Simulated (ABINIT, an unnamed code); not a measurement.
# BaMg2Sb2 (P-3m1): changed settings of a GW run in ABINIT, part 2 of 2

A base run on BaMg2Sb2 (P-3m1), then changed inputs.

ABINIT 10.8.3; LDA and many-body steps on it, plane waves. Known limits of the many-body steps: not at the basis limit; no spin-orbit coupling; coarse k mesh.

So far. Step 3 (Base): The gap on the mesh goes from 1.04 eV to 1.35 eV, a correction of +0.31 eV. Step 4 (No symmetry in the self-energy): Against G0W0 in ABINIT (3×3×1 mesh, 143 bands, screening to 114.3 eV, Godby-Needs plasmon pole), the gap moves by +0.000 eV.

## 5. Screening cutoff above the file's

Level of this step: G0W0 on LDA, plane waves, norm-conserving pseudopotentials (ABINIT).

run.abi

```
acell 3*1.0 Angstrom
rprim 
  4.770000000028 -0.000000000006 0.000000000000
  -2.385000000008 4.130941176079 0.000000000000
  0.000000000000 0.000000000000 8.100000000000
ntypat 3
znucl 56 12 51
natom 5
typat 1 2 2 3 3
xred 
  0.000000000000 0.000000000000 0.000000000000
  0.333333333333 0.666666666667 0.624700000000
  0.666666666667 0.333333333333 0.375300000000
  0.333333333333 0.666666666667 0.268000000000
  0.666666666667 0.333333333333 0.732000000000
pp_dirpath "pseudos"
pseudos "Ba.upf, Mg.upf, Sb.upf"
ecut 40
ngkpt 3 3 1
nshiftk 1
shiftk 0 0 0
kptopt 1
chksymbreak 0
istwfk *1
occopt 1
irdwfk 1
optdriver 4
nband 143
gwcalctyp 0
ecutsigx 40
symsigma 1
nkptgw 2
kptgw 
  0.0000000000 0.0000000000 0.0000000000
  0.3333333333 0.0000000000 0.0000000000
bdgw 
  37 40
  37 40
ecuteps 16.8
irdscr 1
ppmodel 1
indata_prefix "in"
outdata_prefix "out"
tmpdata_prefix "tmp"
```

Command:

```
$ OMP_NUM_THREADS=1 mpirun -n 4 abinit run.abi > log
```

Output:

```text
.Version 10.8.3 of ABINIT. v10.8.2 released Aug 2026.

 Symmetries : space group P-3 m 1 (#164); Bravais hP (primitive hexag.)
[... echo of the input left out ...]
== DATASET  1 ==================================================================
-   mpi_nproc: 4, omp_nthreads: 1 (-1 if OMP is not activated)

--- !DatasetInfo
iteration_state: {dtset: 1, }
dimensions: {natom: 5, nkpt: 3, mband: 143, nsppol: 1, nspinor: 1, nspden: 1, mpw: 13038, }
cutoff_energies: {ecut:  40.0, pawecutdg:  -1.0, }
electrons: {nelect:   7.60000000E+01, charge:   0.00000000E+00, occopt:   1.00000000E+00, tsmear:   1.00000000E-02, }

 SIGMA: Calculation of the GW corrections

 Based on a program developped by R.W. Godby, V. Olevano, G. Onida, and L. Reining.
 Incorporated in ABINIT by V. Olevano, G.-M. Rignanese, and M. Torrent.
.Using double precision arithmetic ; gwpc =  8

[... cell and pseudopotentials left out ...]
--------------------------------------------------------------------------------

 ==== K-mesh for the wavefunctions ====
 Number of points in the irreducible wedge :     3
[... list of points left out ...]
 Together with 12 symmetry operations and time-reversal symmetry
 yields     9 points in the full Brillouin Zone.

 ==== Q-mesh for screening function ====
 Number of points in the irreducible wedge :     3
[... list of points left out ...]
 Together with 12 symmetry operations and time-reversal symmetry
 yields     9 points in the full Brillouin Zone.

 vcoul_init : cutoff-mode = AUXILIARY_FUNCTION
 q-points for optical limit:   1
     1)      0.000010    0.000020    0.000030
 setmesh: FFT mesh size selected  =    45x   45x   90
          total number of points  =       182250

 Number of electrons calculated from density =   76.0000; Expected =   76.0000
[...]
number of omega for Sigma on real axis              0
 max omega for Sigma on real axis  [eV]           0.00
 zcut for avoiding poles [eV]                     0.10

 EPSILON^-1 parameters (SCR file):
 dimension of the eps^-1 matrix on file            405
 dimension of the eps^-1 matrix used               405
 number of plane-waves for wavefunctions         12973
 number of bands                                   143
 number of q-points in IBZ                           3
 number of frequencies                               2
 number of real frequencies                          1
 number of imag frequencies                          1

 matrix elements of self-energy operator (all in [eV])

 Perturbative Calculation

--- !SelfEnergy_ee
iteration_state: {dtset: 1, }
kpoint     : [   0.000,    0.000,    0.000, ]
spin       : 1
KS_gap     :    1.421
QP_gap     :    2.034
Delta_QP_KS:    0.613
data: !SigmaeeData |
     Band     E0 <VxcDFT>   SigX SigC(E0)      Z dSigC/dE  Sig(E)    E-E0       E
       37   4.954 -11.883 -13.181   1.403   0.783  -0.278 -11.801   0.082   5.036
       38   4.954 -11.883 -13.181   1.403   0.783  -0.278 -11.801   0.082   5.036
       39   6.375 -10.029  -5.517  -3.634   0.792  -0.263  -9.334   0.695   7.070
[...]
--- !SelfEnergy_ee
iteration_state: {dtset: 1, }
kpoint     : [   0.333,    0.000,    0.000, ]
spin       : 1
KS_gap     :    1.883
QP_gap     :    2.268
Delta_QP_KS:    0.385
data: !SigmaeeData |
     Band     E0 <VxcDFT>   SigX SigC(E0)      Z dSigC/dE  Sig(E)    E-E0       E
[...]
39   5.993  -8.679  -4.751  -3.428   0.793  -0.261  -8.283   0.396   6.389
       40   7.510  -9.483  -4.982  -3.777   0.788  -0.268  -8.912   0.571   8.081

== END DATASET(S) ==============================================================
================================================================================

 -outvars: echo values of variables after computation  --------
           etotal      0.0000000000E+00
            nband         143
             nkpt           3
          spgroup         164
 [... the other variables as echoed above ...]

 Calculation completed.
```

The run ended normally, though the input holds a fault or crude settings.

The fault put into this input: screening cutoff above the file's. It printed a gap of 1.35 eV, the value of the sound run: the program fell back on what its files hold, so an unchanged gap is no proof of convergence.

## 6. The runs together

| run | mesh | bands | screening cutoff (eV) | DFT gap (eV) | gap on the mesh (eV) | direct (eV) | ε∞ used |
| --- | --- | --- | --- | --- | --- | --- | --- |
| base | 3×3×1 | 143 | 114.3 | 1.039 | 1.353 | 1.953 | 18.60 |
| no symmetry in the self-energy | 3×3×1 | 143 | 114.3 | 1.039 | 1.353 | 1.953 | 18.60 |

## 7. Results

| Property | Result |
| --- | --- |
| base | 1.353 eV |
| no symmetry in the self-energy | 1.353 eV |
| known limits | not at the basis limit; no spin-orbit coupling; coarse k mesh |

What this shows: No symmetry in the self-energy: no change against base (keys changed: symsigma). Bands and cutoff are finite, so the gap is not at the basis limit. The miss can reach some tenths of an eV and take either sign; the mesh is an error of its own. In the G0W0 runs levels were corrected at 2 k points alone, so a gap called «on the mesh» is the least over those, and an edge elsewhere would be missed. A denser mesh or path gives a starting gap of 0.78 eV: the GW mesh misses a band edge, so its gaps are not the fundamental one. The 3×3×1 mesh is coarse for this cell, which bears on the long-range parts of exchange and screening. The many-body steps are scalar-relativistic: spin-orbit coupling is not in them.

[Paths, hosts, dates, memory and timing lines, banners, echoed tables and standing remarks are left out of the program output.]

[Logs are printed without paths, hosts, clocks, repeated set-up lines and the standing remarks that a program may print on its own settings, such as how far it seeks lower states.]

[Runs of the session that timed out or met a known fault of the program may be left out.]

[Hosts, paths, dates, database ids (printed as entryN), source tags and the programs' standing remarks are cut or masked in the printed files.]

[G0W0 gaps are taken among the corrected bands and points alone; a level outside them can change the order at an edge.]

[Where the unnamed code stands beside ABINIT at settings called matched, ABINIT's density can come from a denser mesh and the files from another edition; pairs whose starting gaps differed by over 0.03 eV were left out, so agreement reads better than it is.]
